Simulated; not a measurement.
# Lattice dynamics of Cr (Im-3m, 1 atom in the cell)

How does Cr (Im-3m, 1 atom in the cell) vibrate, and is this structure a minimum?

Calculated with an electronic-structure code; DFT PBE, scalar-relativistic, plane waves, PAW.

This is a report of a sequence of runs, with most program output left out.

## 1. Set-up

Symmetry: Im-3m, No. 229, cubic system. Conventional cell: a = 2.884 Å, b = 2.884 Å, c = 2.884 Å, α = 90.00°, β = 90.00°, γ = 90.00°. Nearest to Cr lie 8 Cr at 2.50 Å.

## 2. A magnetic order at the starting cell, 1 atoms

Phonons depend on the magnetic state, so simple orders are compared first, at the starting cell. This run starts ferromagnetic.

File input.yaml:

```yaml
crystal:
  lattice:
    - [-1.44195, 1.44195, 1.44195]
    - [1.44195, -1.44195, 1.44195]
    - [1.44195, 1.44195, -1.44195]
  atoms:
    - { symbol: Cr, position: [0.0, 0.0, 0.0], spin: 3.0 }
kpoints:
  mp_grid: { grid: [14, 14, 14] }
hamiltonian:
  xc: pbe
scf:
  occupations: { method: gaussian, width: 0.05 }
  max_iter: 100
output:
  forces: true
  stress: true
  eigenvalues: true
  populations: true
magnetization:
  spin_polarized: true
```

Run with:

```sh
$ dft run input.yaml --threads 4 --pin off --max-ram 7168MiB --backend cpu --events-out ev --progress --plain --runs-dir out
```

Wall time 1.5 s (4 threads of Arm Neoverse V1, shared host); peak memory 0.29 GiB; 4.6 s of CPU time.

This step gave:

```yaml
pressure: -8.954 GPa
volume_per_atom: 11.99 Å³
gap_on_the_k_mesh: 0 eV
```

The starting moments have collapsed: the run ends non-magnetic.

## 3. A magnetic order at the starting cell, 2 atoms

Phonons depend on the magnetic state, so simple orders are compared first, at the starting cell. This run starts antiferromagnetic, q = (0.5, 0.5, 0.5).

System of this step: Cr (Im-3m, 2 atoms in the cell). It takes space group Im-3m (No. 229, cubic). Conventional cell: a = 2.884 Å, b = 2.884 Å, c = 2.884 Å, α = 90.00°, β = 90.00°, γ = 90.00°. Nearest to Cr lie 8 Cr at 2.50 Å.

input.yaml, the sections that differ from step 2:

```yaml
crystal:
  lattice:
    - [0.0, 0.0, -2.8839]
    - [0.0, -2.8839, 0.0]
    - [-2.8839, 0.0, 0.0]
  atoms:
    - { symbol: Cr, position: [0.5, 0.5, 0.5], spin: -3.0 }
    - { symbol: Cr, position: [0.0, 0.0, 0.0], spin: 3.0 }
kpoints:
  mp_grid: { grid: [10, 10, 10] }
# hamiltonian, scf, output, magnetization: as in step 2
```

Wall time 1.4 s (4 threads); peak memory 0.35 GiB.

The cell carries a net spin moment of 0.00 μB and an absolute one of 2.50 μB, so the moments cancel.

## 4. A magnetic order at the starting cell, 2 atoms (run 2)

Phonons depend on the magnetic state, so simple orders are compared first, at the starting cell. This run starts antiferromagnetic, q = (0, 0, 0.5).

input.yaml, the sections that differ from step 3:

```yaml
crystal:
  lattice:
    - [-1.44195, 1.44195, 1.44195]
    - [1.44195, -1.44195, 1.44195]
    - [2.8839, 2.8839, 0.0]
  atoms:
    - { symbol: Cr, position: [0.0, 0.0, 0.0], spin: 3.0 }
    - { symbol: Cr, position: [0.5, 0.5, 0.5], spin: -3.0 }
kpoints:
  mp_grid: { grid: [12, 12, 8] }
# hamiltonian, scf, output, magnetization: as in step 3
```

Elapsed: 6.3 s, on 4 threads; peak memory 0.53 GiB.

No moment survives the cycle: this start ends non-magnetic.

## 5. The orders compared

An antiferromagnetic start is carried into the relaxation if it ends more than 3 meV per atom below the ferromagnetic start.

Numbers from this step:

| Property | Result |
| --- | --- |
| start carried on | antiferromagnetic, q = (0.5, 0.5, 0.5) |

Orders, by row:

| starting order | atoms | energy from the first start (meV/atom) | largest moment (μB) | gap on mesh (eV) | net moment of the cell (μB) | order kept |
| --- | --- | --- | --- | --- | --- | --- |
| ferromagnetic | 1 | 0 | 0 | 0 | 0 | no |
| antiferromagnetic, q = (0.5, 0.5, 0.5) | 2 | -28.1 | 1.17 | 0 | 0 | yes |
| antiferromagnetic, q = (0, 0, 0.5) | 2 | -6.5 | 0 | 0 | 0 | no |

The start carried on is the antiferromagnetic, q = (0.5, 0.5, 0.5) one.

## 6. Bringing the structure to rest

Harmonic phonons are second derivatives at a point where the forces vanish, and they are wanted at zero stress, so atoms and cell are relaxed first.

input.yaml, the sections that differ from step 4:

```yaml
crystal:
  lattice:
    - [0.0, 0.0, -2.8839]
    - [0.0, -2.8839, 0.0]
    - [-2.8839, 0.0, 0.0]
  atoms:
    - { symbol: Cr, position: [0.5, 0.5, 0.5], spin: -1.17 }
    - { symbol: Cr, position: [0.0, 0.0, 0.0], spin: 1.17 }
kpoints:
  mp_grid: { grid: [14, 14, 14] }
scf:
  occupations: { method: gaussian, width: 0.1 }
relax:
  adjacent_minimum: "off"
  f_tol: 0.005
  max_steps: 80
  cell: { stress_tol: 0.05 }
# hamiltonian, output, magnetization: as in step 4
```

Run time: 7.2 s. Hardware: 4 threads; peak memory 0.4 GiB.

Step by step:

| step | energy less that of the first step (eV) | largest force component (eV/Å) | pressure (GPa) | volume (Å³) |
| --- | --- | --- | --- | --- |
| 1 | 0.0000 | 0.0000 | -3.32 | 23.99 |
| 2 | -0.0043 | 0.0000 | -1.19 | 23.69 |
| 3 | -0.0050 | 0.0000 | 0.07 | 23.53 |
| 4 | -0.0050 | 0.0000 | 0.00 | 23.54 |
| 5* | -0.0048 | 0.0000 | -0.01 | 23.54 |

Relaxation steps marked * repeat the geometry before them on a plane-wave basis chosen anew for their cell, so energy and pressure can jump there.

Forces are held to the 48 operations that the run works with; a distortion that breaks them can't arise in this run.

```
conventional cell, symmetrised  before  after  change
                         a (Å)   2.884  2.866  -0.6 %
                         b (Å)   2.884  2.866  -0.6 %
                         c (Å)   2.884  2.866  -0.6 %
              volume (Å³/atom)   11.99  11.77  -1.9 %
```

Final coordinates:

```cif
data_structure
_symmetry_space_group_name_H-M 'P 1'
_symmetry_Int_Tables_number 1
_cell_length_a 2.8658
_cell_length_b 2.8658
_cell_length_c 2.8658
_cell_angle_alpha 90.000
_cell_angle_beta 90.000
_cell_angle_gamma 90.000
_cell_volume 23.54
loop_
_atom_site_label
_atom_site_type_symbol
_atom_site_fract_x
_atom_site_fract_y
_atom_site_fract_z
_atom_site_occupancy
Cr1 Cr 0.50000 0.50000 0.50000 1
Cr2 Cr 0.00000 0.00000 0.00000 1
```

This step gave:

```
absolute magnetization : 2.158 μB
site moments           : -1.007, 1.007 μB
pressure               : -0.005543 GPa
volume per atom        : 11.77 Å³
```

In this step the volume went from 11.99 to 11.77 Å³/atom.

## 7. Tight relaxation

Phonons need a cell at rest on their own settings, so the relaxation is repeated with tight tolerances on forces and stress, using the mesh and the filling of the phonon run that follows.

input.yaml, the sections that differ from step 6:

```yaml
crystal:
  lattice:
    - [0.0, 0.0, -2.8658264677]
    - [0.0, -2.8658264677, 0.0]
    - [-2.8658264677, 0.0, 0.0]
  atoms:
    - { symbol: Cr, position: [0.5, 0.5, 0.5], spin: -1.11 }
    - { symbol: Cr, position: [0.0, 0.0, 0.0], spin: 1.11 }
kpoints:
  mp_grid: { grid: [16, 16, 16] }
scf:
  occupations: { method: gaussian, width: 0.15 }
relax:
  adjacent_minimum: "off"
  f_tol: 0.001
  max_steps: 60
  cell: { stress_tol: 0.01 }
# hamiltonian, output, magnetization: as in step 6
```

Elapsed: 7.3 s, on 4 threads; peak memory 0.43 GiB; 26 s of CPU time.

Little changed from the start: no atom moved by 0.005 Å and no cell edge by 0.1 %.

This step gave:

```
absolute magnetization : 2.164 μB
site moments           : -1.009, 1.009 μB
pressure               : 6.61e-4 GPa
```

The forces vanish by symmetry and the pressure is 0.001 GPa, within the tolerances set. The cell now holds 11.77 Å³/atom.

## 8. Linear response at the zone centre

The zone centre comes first: it holds the modes that light can see, as far as symmetry allows. No field response is asked, since the mesh shows no gap.

input.yaml, the sections that differ from step 7:

```yaml
crystal:
  lattice:
    - [0.0, 0.0, -2.8659821328]
    - [0.0, -2.8659821328, 0.0]
    - [-2.8659821328, 0.0, 0.0]
  atoms:
    - { symbol: Cr, position: [0.5, 0.5, 0.5], spin: -1.11 }
    - { symbol: Cr, position: [0.0, 0.0, 0.0], spin: 1.11 }
output:
  eigenvalues: true
  populations: true
phonons:
  method: dfpt
# kpoints, hamiltonian, scf, magnetization: as in step 7
# relax: removed
```

It took 28 s on 4 threads; peak memory 1.2 GiB; 1.7 min of CPU time.

Numbers from this step:

* sum-rule residual before enforcement: 1.74e-5 eV/Å²
* highest optical mode at the zone centre (no LO-TO term): 245.4 cm⁻¹
* lowest optical zone-centre mode: 245.4 cm⁻¹

Patterns of degenerate modes are one choice out of their space. Modes at Γ:

```
mode  frequency (cm⁻¹)
   1               0.0
   2               0.0
   3               0.0
   4             245.4
   5             245.4
   6             245.4
```

Displacements in mode 5 (245.4 cm⁻¹), the largest set to 1:
```
Cr1  0.00  0.00  1.00
Cr2  0.00  0.00 -1.00
```

Before it was imposed, the acoustic sum rule was missed by 1.7e-5 eV/Å². Small misses are needed for a sound result but don't prove that mesh and cutoff are converged. The lowest optical mode is real, 245 cm⁻¹.

## 9. The dispersion

Stability and thermal properties need the whole zone. Linear response on a 4×4×4 q mesh gives force constants as far as a supercell of that size would.

input.yaml: that of step 8 with these lines changed.

```diff
@@ -21 +21,8 @@
   method: dfpt
+  qmesh: [4, 4, 4]
+  temperatures: { t_max: 1000, t_step: 50 }
+  qpath:
+    path:
+      - [[0.0, 0.0, 0.0], [0.0, -1.0, 0.0], [0.0, -0.5, -0.5], [0.0, 0.0, 0.0], [-0.5, -0.5, -0.5], [0.0, -1.0, 0.0]]
+      - [[-0.5, -0.5, -0.5], [0.0, -0.5, -0.5]]
+    npoints: 10
```

The job ended after 23 min (4 threads; peak memory 3.9 GiB).

Numbers from this step:

| Quantity | Value |
| --- | --- |
| sum-rule residual before enforcement | 7.48e-6 eV/Å² |
| lowest frequency on the path | 0 cm⁻¹ |
| highest frequency on the path or at a solved wavevector | 334.9 cm⁻¹ |
| mean frequency | 251.4 cm⁻¹ |
| Debye temperature (second moment) | 478 K |
| logarithmic mean frequency | 243.9 cm⁻¹ |
| lowest mode on the q mesh (acoustic modes at Γ apart) | 106.5 cm⁻¹ |
| zero-point energy per atom | 46.75 meV |
| heat capacity at 300 K | 22.04 J/(mol atoms K) |
| vibrational entropy at 300 K | 22.55 J/(mol atoms K) |

Frequencies (cm⁻¹) solved at each irreducible wavevector; negative means imaginary. Frequencies by wavevector, by row:

| q in reciprocal lattice units | star | mode 1 | mode 2 | mode 3 | mode 4 | mode 5 | mode 6 |
| --- | --- | --- | --- | --- | --- | --- | --- |
| 0 0 0 | 1 | 0 | 0 | 0 | 245.4 | 245.4 | 245.4 |
| 0 0 0.25 | 6 | 106.5 | 106.5 | 207.7 | 239.6 | 239.6 | 307.1 |
| 0 0 -0.5 | 3 | 195 | 195 | 195 | 195 | 326.6 | 326.6 |
| 0 0.25 0.25 | 12 | 144.4 | 188.3 | 224.2 | 245.8 | 291.2 | 292.9 |
| 0 0.25 -0.5 | 12 | 200.5 | 200.5 | 248.1 | 248.1 | 316.6 | 316.6 |
| 0 -0.5 -0.5 | 3 | 192.7 | 192.7 | 276.2 | 276.2 | 326.9 | 326.9 |
| 0.25 0.25 0.25 | 8 | 216.2 | 216.2 | 256.8 | 281.3 | 289.6 | 289.6 |
| 0.25 0.25 -0.5 | 12 | 250.6 | 250.6 | 263.8 | 263.8 | 307.4 | 307.4 |
| 0.25 -0.5 -0.5 | 6 | 267.5 | 267.5 | 283.4 | 283.4 | 315.8 | 315.8 |
| -0.5 -0.5 -0.5 | 1 | 293.9 | 293.9 | 293.9 | 293.9 | 293.9 | 293.9 |

Interpolated from a 4×4×4 q mesh. Phonon branches along the path, in cm⁻¹:

| point | branch 1 | branch 2 | branch 3 | branch 4 | branch 5 | branch 6 |
| --- | --- | --- | --- | --- | --- | --- |
| Γ | 0 | 0 | 0 | 245 | 245 | 245 |
| halfway | 195 | 195 | 195 | 195 | 327 | 327 |
| H | 0 | 0 | 0 | 245 | 245 | 245 |
| halfway | 144 | 188 | 224 | 246 | 291 | 293 |
| N | 193 | 193 | 276 | 276 | 327 | 327 |
| halfway | 144 | 188 | 224 | 246 | 291 | 293 |
| Γ | 0 | 0 | 0 | 245 | 245 | 245 |
| halfway | 216 | 216 | 257 | 281 | 290 | 290 |
| P | 294 | 294 | 294 | 294 | 294 | 294 |
| halfway | 216 | 216 | 257 | 281 | 290 | 290 |
| H | 0 | 0 | 0 | 245 | 245 | 245 |
| jump to P | 294 | 294 | 294 | 294 | 294 | 294 |
| halfway | 268 | 268 | 283 | 283 | 316 | 316 |
| N | 193 | 193 | 276 | 276 | 327 | 327 |

Tetrahedra on a 24×24×24 mesh, mean over bins of 5 cm-1. Interpolated from a 4×4×4 q mesh. The phonon density of states by wavenumber; read off at these points:

| wavenumber (cm⁻¹) | phonon density of states (1/cm⁻¹/cell) |
| --- | --- |
| 2 | 0 |
| 12 | 2.0e-5 |
| 28 | 1.5e-4 |
| 38 | 3.3e-4 |
| 48 | 5.7e-4 |
| 62 | 9.9e-4 |
| 72 | 0.00136 |
| 82 | 0.0018 |
| 92 | 0.00229 |
| 108 | 0.00315 |
| 118 | 0.00385 |
| 128 | 0.00464 |
| 142 | 0.00605 |
| 152 | 0.00723 |
| 162 | 0.00868 |
| 178 | 0.0118 |
| 188 | 0.0152 |
| 198 | 0.0248 |
| 212 | 0.0298 |
| 222 | 0.0332 |
| 232 | 0.0336 |
| 248 | 0.0411 |
| 258 | 0.0370 |
| 268 | 0.0417 |
| 278 | 0.0543 |
| 292 | 0.0344 |
| 302 | 0.0382 |
| 312 | 0.0593 |
| 328 | 0.0124 |
| 338 | 0 |

Second derivatives of the energy by pair, one row for each kind of neighbour of each atom listed. Each entry sums the pair over the periodic images of the supercell that the q mesh stands for, and in a polar crystal it holds the long-range dipole part too. Force constants by pair, by row:

| atom | neighbour | distance (Å) | third of the trace (eV/Å²) | along the pair's line (eV/Å²) |
| --- | --- | --- | --- | --- |
| Cr1 | itself | 0 | 12.64 | – |
| Cr1 | Cr | 2.482 | -0.827 | -1.434 |
| Cr1 | Cr | 2.866 | -0.8916 | -2.729 |
| Cr1 | Cr | 4.053 | -0.083 | -0.26 |
| Cr1 | Cr | 4.753 | 0.0361 | 0.0793 |
| Cr1 | Cr | 4.964 | -0.0558 | -0.2592 |
| Cr1 | Cr | 5.732 | -0.0634 | -0.2019 |
| Cr1 | Cr | 6.246 | -0.0084 | -0.03 |
| Cr1 | Cr | 6.409 | 0.0256 | 0.0547 |
| Cr2 | itself | 0 | 12.64 | – |
| Cr2 | Cr | 2.482 | -0.827 | -1.434 |
| Cr2 | Cr | 2.866 | -0.8916 | -2.729 |
| Cr2 | Cr | 4.053 | -0.083 | -0.26 |
| Cr2 | Cr | 4.753 | 0.0361 | 0.0793 |
| Cr2 | Cr | 4.964 | -0.0558 | -0.2592 |
| Cr2 | Cr | 5.732 | -0.0634 | -0.2019 |
| Cr2 | Cr | 6.246 | -0.0084 | -0.03 |
| Cr2 | Cr | 6.409 | 0.0256 | 0.0547 |

Harmonic thermodynamic functions per atom, from the density of states. Interpolated from a 4×4×4 q mesh. Thermodynamic functions, by row:

```csv
T (K),F_vib (meV/atom),S (J/mol-atom/K),C_V (J/mol-atom/K)
0,46.75,0,0
50,46.69,0.497,1.712
100,45.66,3.995,9.603
200,36.21,14.16,19.02
300,17,22.55,22.04
400,-9.89,29.08,23.25
500,-42.84,34.34,23.84
600,-80.76,38.71,24.17
700,-122.9,42.45,24.37
800,-168.6,45.72,24.5
900,-217.5,48.61,24.59
1000,-269.3,51.2,24.66
```

Harmonic mean-square displacement, third of the trace. Interpolated from a 4×4×4 q mesh. Mean square displacements, by row:

```
T (K)  Cr1 U_eq (Å²)  Cr2 U_eq (Å²)
    0        0.00139        0.00139
  100        0.00162        0.00162
  300        0.00317        0.00317
  600        0.00597        0.00597
```

Symmetry leaves 10 wavevectors to solve. The lowest mode among them, the acoustic zeros apart, lies at q = (0, 0, 0.25) and is real, 106 cm⁻¹.

## 10. Finite displacements in a supercell

Finite displacements in a 2×2×2 supercell give force constants from forces alone. They are exact at the wavevectors that the supercell holds, where they check the linear-response result.

input.yaml: that of step 9 with these lines changed.

```diff
@@ -16,3 +16,2 @@
   eigenvalues: true
-  populations: true
 magnetization:
@@ -20,4 +19,4 @@
 phonons:
-  method: dfpt
-  qmesh: [4, 4, 4]
+  method: fd
+  supercell: [2, 2, 2]
   temperatures: { t_max: 1000, t_step: 50 }
```

Run time: 6.3 min. Hardware: 4 threads; peak memory 3.6 GiB; 24 min of CPU time.

Numbers from this step:

```
absolute magnetization                                  : 17.31 μB
atoms in the supercell                                  : 16
sum-rule residual before enforcement                    : 2.25e-4 eV/Å²
highest frequency on the path or at a solved wavevector : 329.6 cm⁻¹
```

Interpolated from a 2×2×2 supercell, rough between the solved points. Phonon branches along the path, in cm⁻¹:

```
    point  branch 1  branch 2  branch 3  branch 4  branch 5  branch 6
        Γ         0         0         0       245       245       245
  halfway       195       195       195       195       327       327
        H         0         0         0       245       245       245
  halfway       144       210       226       243       272       299
        N       193       193       276       276       327       327
  halfway       144       210       226       243       272       299
        Γ         0         0         0       245       245       245
  halfway       221       221       254       255       285       285
        P       294       294       294       294       294       294
  halfway       221       221       254       255       285       285
        H         0         0         0       245       245       245
jump to P       294       294       294       294       294       294
  halfway       248       248       280       280       316       316
        N       193       193       276       276       327       327
```

Tetrahedra on a 22×22×22 mesh, mean over bins of 5 cm-1. Interpolated from a 2×2×2 supercell, rough between the solved points. The phonon density of states by wavenumber; read off at these points:

```csv
wavenumber (cm⁻¹),phonon density of states (1/cm⁻¹/cell)
2,0
12,2.0e-5
22,6.0e-5
28,1.1e-4
38,2.0e-4
48,4.1e-4
58,6.3e-4
62,7.4e-4
72,0.00101
82,0.00134
92,0.00181
102,0.00234
108,0.00262
118,0.00329
128,0.0041
138,0.00522
148,0.00651
152,0.00727
162,0.00918
172,0.0118
182,0.0156
188,0.0187
198,0.0270
208,0.0306
218,0.0332
228,0.0376
232,0.0382
242,0.0466
252,0.0396
262,0.042
272,0.0554
278,0.0574
288,0.0211
298,0.0224
308,0.0476
312,0.0542
318,0.0604
322,0.0480
332,3.9e-4
```

At Γ the two methods differ by at most 0.0 cm⁻¹.

## 11. Outcome

| Property | Result |
| --- | --- |
| space group after relaxation (within 0.01 Å) | Im-3m |
| volume per atom | 11.8 Å³ |
| electronic character | no gap on this mesh |
| highest optical mode at the zone centre (no LO-TO term) | 245 cm⁻¹ |
| lowest optical zone-centre mode | 245 cm⁻¹ |
| lowest mode on the q mesh (acoustic modes at Γ apart) | 106 cm⁻¹ |
| highest frequency on the path or at a solved wavevector | 335 cm⁻¹ |
| zero-point energy per atom | 46.8 meV |
| heat capacity at 300 K | 22.0 J/(mol atoms K) |
| vibrational entropy at 300 K | 22.5 J/(mol atoms K) |
| Debye temperature (second moment) | 478 K |
| imaginary modes on the 4×4×4 q mesh | none |
| net magnetic moment of the cell as run | 0 μB |

What this shows: The structure is a minimum as far as tested: no mode is imaginary at the 10 irreducible wavevectors of the 4×4×4 mesh, and the softest away from the acoustic zeros lies at 106 cm⁻¹. The optical modes at Γ form one degenerate level at 245 cm⁻¹. Finite displacements and linear response differ by 0.0 cm⁻¹ in the highest zone-centre mode. The magnetic order is imposed (antiferromagnetic, q = (0.5, 0.5, 0.5), in the reciprocal basis of the primitive cell) and the runs use its cell of 2 atoms, a multiple of the chemical cell, so that Γ here also holds zone-boundary modes of the chemical cell; it can lower the symmetry of the database entry. The magnetic state is the one that the run reached from its starting moments; a lower one was not ruled out. With no gap, or one that is small against the smearing, the frequencies hang on the k mesh and the smearing, most of all near Kohn anomalies. A phonon run warned that its eigensolver left some bands unconverged in a pass. These are harmonic frequencies at zero temperature: anharmonic shifts, linewidths and thermal expansion are left out.

[Logs are printed without paths, hosts, clocks, repeated set-up lines and the standing remarks that a program may print on its own settings, such as how far it seeks lower states.]

[Hosts, paths, dates, database ids (printed as entryN), source tags and the programs' standing remarks are cut or masked in the printed files.]
